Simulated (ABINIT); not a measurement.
## CaF2 (Fluorite): G0W0 in ABINIT against the k mesh

Aim: move the k mesh of a G0W0 run on CaF2 (Fluorite) over a wide range.

Calculated with ABINIT 10.8.3; PBE and many-body steps on it, plane waves.

## (1) Starting point

Symmetry: Fm-3m, No. 225, cubic system. Conventional cell: a = 5.462 Å, b = 5.462 Å, c = 5.462 Å, α = 90.00°, β = 90.00°, γ = 90.00°. Nearest to Ca lie 8 F at 2.37 Å. F has 4 Ca at 2.37 Å nearest. Farther neighbours and most contacts between anions are not listed.

The cell and positions come from the Crystallography Open Database and are kept as given unless a step says otherwise.

## (2) Empty states on the mesh, 4×4×4 mesh, 281 bands

This step: ABINIT 10.8.3; DFT, PBE, plane waves, norm-conserving pseudopotentials.

The sums over transitions need many empty states on a uniform mesh; this step solves for them.

run.abi

```
acell 3*1.0 Angstrom
rprim 
  0.000000000000 2.731000000000 2.731000000000
  2.731000000000 0.000000000000 2.731000000000
  2.731000000000 2.731000000000 -0.000000000000
ntypat 2
znucl 20 9
natom 3
typat 1 2 2
xred 
  0.000000000000 0.000000000000 0.000000000000
  0.250000000000 0.250000000000 0.250000000000
  0.750000000000 0.750000000000 0.750000000000
pp_dirpath "pseudos"
pseudos "Ca.upf, F.upf"
ecut 36
ngkpt 4 4 4
nshiftk 1
shiftk 0 0 0
kptopt 1
chksymbreak 0
irdden 1
istwfk *1
nband 281
prtvol 0
optdriver 6
gwr_task "HDIAGO"
paral_kgb 0
occopt 1
indata_prefix "in"
outdata_prefix "out"
tmpdata_prefix "tmp"
```

On the command line:

```console
$ OMP_NUM_THREADS=1 mpirun -n 8 abinit run.abi > log
```

What it wrote:

```text
.Version 10.8.3 of ABINIT. v10.8.2 released Aug 2026.

 Symmetries : space group Fm -3 m (#225); Bravais cF (face-center cubic)
[... echo of the input left out ...]
== DATASET  1 ==================================================================
-   mpi_nproc: 8, omp_nthreads: 1 (-1 if OMP is not activated)

--- !DatasetInfo
iteration_state: {dtset: 1, }
dimensions: {natom: 3, nkpt: 8, mband: 281, nsppol: 1, nspinor: 1, nspden: 1, mpw: 2874, }
cutoff_energies: {ecut:  36.0, pawecutdg:  -1.0, }
[...]
Indirect band gap semiconductor
 Fundamental gap:     7.332 (eV)
   VBM:     1.210 (eV) at k: [ 5.0000E-01,  5.0000E-01,  0.0000E+00]
   CBM:     8.542 (eV) at k: [ 0.0000E+00,  0.0000E+00,  0.0000E+00]
 Direct gap:         7.585 (eV) at k: [ 0.0000E+00,  0.0000E+00,  0.0000E+00]

== END DATASET(S) ==============================================================
================================================================================

 -outvars: echo values of variables after computation  --------
           etotal      0.0000000000E+00
            nband         281
             nkpt           8
          spgroup         225
 [... the other variables as echoed above ...]

 Calculation completed.
```

Wall time 18 s (8 MPI ranks of Arm Neoverse V2, shared host); peak memory 4 GiB; 2.3 min of CPU time.

This step gave:

```yaml
gap: 7.332 eV
k_of_the_valence_top: 0.5, 0.5, 0
k_of_the_conduction_bottom: 0, 0, 0
least_direct_gap: 7.585 eV
k_points_computed: 8
lowest_point_of_the_top_converged_band_above_the_valence_top: 191.1024 eV
```

On this mesh the gap is 7.332 eV.

The density comes from a self-consistent run that is not shown.

## (3) Empty states on the mesh, 2×2×2 mesh, 86 bands

run.abi: that of step 2 with these lines changed.

```diff
@@ -16,3 +16,3 @@
 ecut 36
-ngkpt 4 4 4
+ngkpt 2 2 2
 nshiftk 1
@@ -23,3 +23,3 @@
 istwfk *1
-nband 281
+nband 86
 prtvol 0
```

What it wrote:

```text
[banner, memory and clock lines left out]
.Version 10.8.3 of ABINIT. v10.8.2 released Aug 2026.

 Symmetries : space group Fm -3 m (#225); Bravais cF (face-center cubic)
[... echo of the input left out ...]
== DATASET  1 ==================================================================
-   mpi_nproc: 8, omp_nthreads: 1 (-1 if OMP is not activated)

--- !DatasetInfo
iteration_state: {dtset: 1, }
dimensions: {natom: 3, nkpt: 3, mband: 86, nsppol: 1, nspinor: 1, nspden: 1, mpw: 2874, }
cutoff_energies: {ecut:  36.0, pawecutdg:  -1.0, }
[...]
Integrated=    2.4000E+01

 === KS gaps after direct diagonalization ===
 Indirect band gap semiconductor
 Fundamental gap:     7.332 (eV)
   VBM:     1.210 (eV) at k: [ 5.0000E-01,  5.0000E-01,  0.0000E+00]
   CBM:     8.542 (eV) at k: [ 0.0000E+00,  0.0000E+00,  0.0000E+00]
 Direct gap:         7.585 (eV) at k: [ 0.0000E+00,  0.0000E+00,  0.0000E+00]

== END DATASET(S) ==============================================================

 -outvars: echo values of variables after computation  --------
           etotal      0.0000000000E+00
            nband          86
             nkpt           3
          spgroup         225
 [... the other variables as echoed above ...]

 Calculation completed.
```

It took 9.4 s on 8 MPI ranks; peak memory 2.8 GiB; 75 s of CPU time.

This step gave:

| Property | Result |
| --- | --- |
| gap | 7.332 eV |
| k of the valence top | 0.5, 0.5, 0 |
| k of the conduction bottom | 0, 0, 0 |
| least direct gap | 7.585 eV |
| k points computed | 3 |
| lowest point of the top converged band, above the valence top | 73.7968 eV |

On this mesh the gap is 7.332 eV.

## (4) Empty states on the mesh, 6×6×6 mesh, 86 bands

run.abi: that of step 3 with these lines changed.

```diff
@@ -16,3 +16,3 @@
 ecut 36
-ngkpt 2 2 2
+ngkpt 6 6 6
 nshiftk 1
```

What it wrote:

```text
[banner, memory and clock lines left out]
.Version 10.8.3 of ABINIT. v10.8.2 released Aug 2026.

 Symmetries : space group Fm -3 m (#225); Bravais cF (face-center cubic)
[... echo of the input left out ...]
== DATASET  1 ==================================================================
-   mpi_nproc: 8, omp_nthreads: 1 (-1 if OMP is not activated)

--- !DatasetInfo
iteration_state: {dtset: 1, }
dimensions: {natom: 3, nkpt: 16, mband: 86, nsppol: 1, nspinor: 1, nspden: 1, mpw: 2874, }
cutoff_energies: {ecut:  36.0, pawecutdg:  -1.0, }
[...]
Integrated=    2.4000E+01

 === KS gaps after direct diagonalization ===
 Indirect band gap semiconductor
 Fundamental gap:     7.332 (eV)
   VBM:     1.210 (eV) at k: [ 5.0000E-01,  5.0000E-01,  0.0000E+00]
   CBM:     8.542 (eV) at k: [ 0.0000E+00,  0.0000E+00,  0.0000E+00]
 Direct gap:         7.585 (eV) at k: [ 0.0000E+00,  0.0000E+00,  0.0000E+00]

== END DATASET(S) ==============================================================

 -outvars: echo values of variables after computation  --------
           etotal      0.0000000000E+00
            nband          86
             nkpt          16
          spgroup         225
 [... the other variables as echoed above ...]

 Calculation completed.
```

Elapsed: 32 s, on 8 MPI ranks; peak memory 3.9 GiB.

Numbers from this step:

```
gap                                                           : 7.332 eV
k of the valence top                                          : 0.5, 0.5, 0
k of the conduction bottom                                    : 0, 0, 0
least direct gap                                              : 7.585 eV
k points computed                                             : 16
lowest point of the top converged band, above the valence top : 73.5744 eV
```

On this mesh the gap is 7.332 eV.

## (5) Empty states on the mesh, 8×8×8 mesh, 86 bands

run.abi: that of step 4 with these lines changed.

```diff
@@ -16,3 +16,3 @@
 ecut 36
-ngkpt 6 6 6
+ngkpt 8 8 8
 nshiftk 1
```

What it wrote:

```text
[banner, memory and clock lines left out]
.Version 10.8.3 of ABINIT. v10.8.2 released Aug 2026.

 Symmetries : space group Fm -3 m (#225); Bravais cF (face-center cubic)
[... echo of the input left out ...]
== DATASET  1 ==================================================================
-   mpi_nproc: 8, omp_nthreads: 1 (-1 if OMP is not activated)

--- !DatasetInfo
iteration_state: {dtset: 1, }
dimensions: {natom: 3, nkpt: 29, mband: 86, nsppol: 1, nspinor: 1, nspden: 1, mpw: 2874, }
cutoff_energies: {ecut:  36.0, pawecutdg:  -1.0, }
[...]
Integrated=    2.4000E+01

 === KS gaps after direct diagonalization ===
 Indirect band gap semiconductor
 Fundamental gap:     7.332 (eV)
   VBM:     1.210 (eV) at k: [ 5.0000E-01,  5.0000E-01,  0.0000E+00]
   CBM:     8.542 (eV) at k: [ 0.0000E+00,  0.0000E+00,  0.0000E+00]
 Direct gap:         7.585 (eV) at k: [ 0.0000E+00,  0.0000E+00,  0.0000E+00]

== END DATASET(S) ==============================================================

 -outvars: echo values of variables after computation  --------
           etotal      0.0000000000E+00
            nband          86
             nkpt          29
          spgroup         225
 [... the other variables as echoed above ...]

 Calculation completed.
```

Wall time 61 s (8 MPI ranks); peak memory 3.9 GiB; 8.1 min of CPU time.

This step gave:

```yaml
gap: 7.332 eV
k_of_the_valence_top: 0.5, 0.5, 0
k_of_the_conduction_bottom: 0, 0, 0
least_direct_gap: 7.585 eV
k_points_computed: 29
lowest_point_of_the_top_converged_band_above_the_valence_top: 73.7226 eV
```

On this mesh the gap is 7.332 eV.

## (6) Screening, 2×2×2 mesh, 78 bands, screening to 163.3 eV

The RPA dielectric matrix is built and inverted for each q.

This step: RPA screening on PBE, plane waves, norm-conserving pseudopotentials.

run.abi: that of step 5 with these lines changed.

```diff
@@ -16,3 +16,3 @@
 ecut 36
-ngkpt 8 8 8
+ngkpt 2 2 2
 nshiftk 1
@@ -21,10 +21,11 @@
 chksymbreak 0
-irdden 1
 istwfk *1
-nband 86
-prtvol 0
-optdriver 6
-gwr_task "HDIAGO"
-paral_kgb 0
 occopt 1
+irdwfk 1
+optdriver 3
+nband 78
+ecuteps 6
+inclvkb 2
+awtr 1
+symchi 1
 indata_prefix "in"
```

What it wrote:

```text
.Version 10.8.3 of ABINIT. v10.8.2 released Aug 2026.

 Symmetries : space group Fm -3 m (#225); Bravais cF (face-center cubic)
[... echo of the input left out ...]
== DATASET  1 ==================================================================
-   mpi_nproc: 8, omp_nthreads: 1 (-1 if OMP is not activated)

--- !DatasetInfo
iteration_state: {dtset: 1, }
dimensions: {natom: 3, nkpt: 3, mband: 78, nsppol: 1, nspinor: 1, nspden: 1, mpw: 2874, }
cutoff_energies: {ecut:  36.0, pawecutdg:  -1.0, }
electrons: {nelect:   2.40000000E+01, charge:   0.00000000E+00, occopt:   1.00000000E+00, tsmear:   1.00000000E-02, }

 SCREENING: Calculation of the susceptibility and dielectric matrices

 Based on a program developped by R.W. Godby, V. Olevano, G. Onida, and L. Reining.
 Incorporated in ABINIT by V. Olevano, G.-M. Rignanese, and M. Torrent.
.Using double precision arithmetic ; gwpc =  8

[... cell and pseudopotentials left out ...]
--------------------------------------------------------------------------------

 ==== K-mesh for the wavefunctions ====
 Number of points in the irreducible wedge :     3
[... list of points left out ...]
 Together with 48 symmetry operations and time-reversal symmetry
 yields     8 points in the full Brillouin Zone.

 ==== Q-mesh for the screening function ====
 Number of points in the irreducible wedge :     3
[... list of points left out ...]
 Together with 48 symmetry operations and time-reversal symmetry
 yields     8 points in the full Brillouin Zone.

 setmesh: FFT mesh size selected  =    27x   27x   27
          total number of points  =        19683

 vcoul_init : cutoff-mode = AUXILIARY_FUNCTION
 q-points for optical limit:   1
     1)      0.000010    0.000020    0.000030

- screening: taking advantage of time-reversal symmetry
- Maximum band index for partially occupied states nbvw = 12
- Remaining bands to be divided among processors   nbcw = 66
- Number of bands treated by each node ~8

 Number of electrons calculated from density =   24.0000; Expected =   24.0000
 average of density, n =  0.087301
 r_s =    1.3984
 omega_plasma =   28.5013 [eV]

 calculating chi0 at frequencies [eV] :
  1    0.000000E+00    0.000000E+00
  2    0.000000E+00    2.850135E+01

--------------------------------------------------------------------------------
  q-point number  1        q = ( 0.000000, 0.000000, 0.000000) [r.l.u.]
--------------------------------------------------------------------------------
[... chi0 elements left out ...]
 For q-point:  0.000010 0.000020 0.000030
  dielectric constant =   2.2316
  dielectric constant without local fields =   2.4106

  Average fulfillment of the sum rule on Im[epsilon] for q-point    1 :     53.74  [%]
[... wings left out ...]
  q-point number  2        q = ( 0.500000, 0.000000, 0.000000) [r.l.u.]
--------------------------------------------------------------------------------
[... chi0 elements left out ...]
  Average fulfillment of the sum rule on Im[epsilon] for q-point    2 :     61.03  [%]

 [... 1 further q-points ...]
```

Run time: 2.5 s. Hardware: 8 MPI ranks; peak memory 0.11 GiB; 19 s of CPU time.

This step gave:

* ε∞ with local fields, on this mesh, along the program's q direction: 2.232
* the same without local fields: 2.411
* plasma frequency: 28.50 eV
* plane waves in the screening matrix: 181

Local fields lower ε∞ by 7 %. On a Γ-centred mesh this coarse the value itself is usually too large, while a short band sum pulls it down.

## (7) 2×2×2

This step: G0W0 on PBE, plane waves, norm-conserving pseudopotentials.

run.abi: that of step 6 with these lines changed.

```diff
@@ -24,8 +24,17 @@
 irdwfk 1
-optdriver 3
+optdriver 4
 nband 78
+gwcalctyp 0
+ecutsigx 36
+symsigma 1
+nkptgw 2
+kptgw 
+  0.5000000000 0.5000000000 0.0000000000
+  0.0000000000 0.0000000000 0.0000000000
+bdgw 
+  10 14
+  10 15
 ecuteps 6
-inclvkb 2
-awtr 1
-symchi 1
+irdscr 1
+ppmodel 1
 indata_prefix "in"
```

What it wrote:

```text
.Version 10.8.3 of ABINIT. v10.8.2 released Aug 2026.

 Symmetries : space group Fm -3 m (#225); Bravais cF (face-center cubic)
[... echo of the input left out ...]
== DATASET  1 ==================================================================
-   mpi_nproc: 8, omp_nthreads: 1 (-1 if OMP is not activated)

--- !DatasetInfo
iteration_state: {dtset: 1, }
dimensions: {natom: 3, nkpt: 3, mband: 78, nsppol: 1, nspinor: 1, nspden: 1, mpw: 2874, }
cutoff_energies: {ecut:  36.0, pawecutdg:  -1.0, }
electrons: {nelect:   2.40000000E+01, charge:   0.00000000E+00, occopt:   1.00000000E+00, tsmear:   1.00000000E-02, }

 SIGMA: Calculation of the GW corrections

 Based on a program developped by R.W. Godby, V. Olevano, G. Onida, and L. Reining.
 Incorporated in ABINIT by V. Olevano, G.-M. Rignanese, and M. Torrent.
.Using double precision arithmetic ; gwpc =  8

[... cell and pseudopotentials left out ...]
--------------------------------------------------------------------------------

 ==== K-mesh for the wavefunctions ====
 Number of points in the irreducible wedge :     3
[... list of points left out ...]
 Together with 48 symmetry operations and time-reversal symmetry
 yields     8 points in the full Brillouin Zone.

 ==== Q-mesh for screening function ====
 Number of points in the irreducible wedge :     3
[... list of points left out ...]
 Together with 48 symmetry operations and time-reversal symmetry
 yields     8 points in the full Brillouin Zone.

 vcoul_init : cutoff-mode = AUXILIARY_FUNCTION
 q-points for optical limit:   1
     1)      0.000010    0.000020    0.000030
 setmesh: FFT mesh size selected  =    40x   40x   40
          total number of points  =        64000

 Number of electrons calculated from density =   24.0000; Expected =   24.0000
 average of density, n =  0.087301
 r_s =    1.3984
 omega_plasma =   28.5013 [eV]

 === KS Band Gaps ===
  >>>> For spin  1
   Minimum direct gap =   7.5850 [eV], located at k-point      :   0.0000  0.0000  0.0000
   Fundamental gap    =   7.3322 [eV], Top of valence bands at :   0.5000  0.5000  0.0000
                                       Bottom of conduction at :   0.0000  0.0000  0.0000
 SIGMA fundamental parameters:
 PLASMON POLE MODEL  1
 number of plane-waves for SigmaX                 2741
 number of plane-waves for SigmaC and W            181
 number of plane-waves for wavefunctions          2741
 number of bands                                    78
 number of independent spin polarizations            1
 number of spinorial components                      1
 number of k-points in IBZ                           3
 number of q-points in IBZ                           3
 number of symmetry operations                      48
 number of k-points in BZ                            8
 number of q-points in BZ                            8
 number of frequencies for dSigma/dE                 9
 frequency step for dSigma/dE [eV]                0.25
 number of omega for Sigma on real axis              0
 max omega for Sigma on real axis  [eV]           0.00
 zcut for avoiding poles [eV]                     0.10

 EPSILON^-1 parameters (SCR file):
 dimension of the eps^-1 matrix on file            181
 dimension of the eps^-1 matrix used               181
 number of plane-waves for wavefunctions          2741
 number of bands                                    78
 number of q-points in IBZ                           3
 number of frequencies                               2
 number of real frequencies                          1
 number of imag frequencies                          1

 matrix elements of self-energy operator (all in [eV])

 Perturbative Calculation

--- !SelfEnergy_ee
iteration_state: {dtset: 1, }
kpoint     : [   0.500,    0.500,    0.000, ]
spin       : 1
KS_gap     :    8.145
QP_gap     :   12.258
Delta_QP_KS:    4.114
data: !SigmaeeData |
     Band     E0 <VxcDFT>   SigX SigC(E0)      Z dSigC/dE  Sig(E)    E-E0       E
       10   0.851 -22.577 -29.312   4.950   0.824  -0.214 -24.047  -1.470  -0.619
       11   0.851 -22.577 -29.312   4.950   0.824  -0.214 -24.047  -1.470  -0.619
       12   1.210 -23.187 -29.972   5.050   0.823  -0.215 -24.614  -1.427  -0.217
       13   9.354 -13.304  -7.320  -2.938   0.882  -0.134 -10.617   2.687  12.041
       14  10.751 -15.897  -8.287  -3.466   0.878  -0.139 -12.259   3.638  14.389

--- !SelfEnergy_ee
iteration_state: {dtset: 1, }
kpoint     : [   0.000,    0.000,    0.000, ]
spin       : 1
KS_gap     :    7.585
QP_gap     :   10.320
Delta_QP_KS:    2.735
data: !SigmaeeData |
     Band     E0 <VxcDFT>   SigX SigC(E0)      Z dSigC/dE  Sig(E)    E-E0       E
       10   0.957 -22.749 -29.579   4.998   0.823  -0.215 -24.257  -1.509  -0.552
       11   0.957 -22.749 -29.579   4.998   0.823  -0.215 -24.257  -1.509  -0.552
       12   0.957 -22.749 -29.579   4.998   0.823  -0.215 -24.257  -1.509  -0.552
       13   8.542  -9.274  -4.910  -2.993   0.894  -0.119  -8.049   1.226   9.768
       14  10.399 -14.757  -7.182  -3.528   0.880  -0.137 -11.196   3.561  13.960
       15  10.399 -14.757  -7.182  -3.528   0.880  -0.137 -11.196   3.561  13.960

== END DATASET(S) ==============================================================
================================================================================

 -outvars: echo values of variables after computation  --------
           etotal      0.0000000000E+00
            nband          78
             nkpt           3
          spgroup         225
 [... the other variables as echoed above ...]

 Calculation completed.
```

It took 2.5 s on 8 MPI ranks; peak memory 0.13 GiB.

This step gave:

```yaml
g0w0_gap_on_the_points_computed: 9.985 eV
starting_gap_on_the_mesh: 7.332 eV
k_of_the_valence_top: 0.5, 0.5, 0
k_of_the_conduction_bottom: 0, 0, 0
z_at_the_valence_top: 0.823
z_at_the_conduction_bottom: 0.894
least_direct_g0w0_gap_on_the_computed_points: 10.32 eV
```

(Continued in part 2 of 2.)

[Paths, hosts, dates, memory and timing lines, banners, echoed tables and standing remarks are left out of the program output.]

[Logs are printed without paths, hosts, clocks, repeated set-up lines and the standing remarks that a program may print on its own settings, such as how far it seeks lower states.]

[Runs of the session that timed out or met a known fault of the program may be left out.]

[Hosts, paths, dates, database ids (printed as entryN), source tags and the programs' standing remarks are cut or masked in the printed files.]

[G0W0 gaps are taken among the corrected bands and points alone; a level outside them can change the order at an edge.]

[Where the unnamed code stands beside ABINIT at settings called matched, ABINIT's density can come from a denser mesh and the files from another edition; pairs whose starting gaps differed by over 0.03 eV were left out, so agreement reads better than it is.]
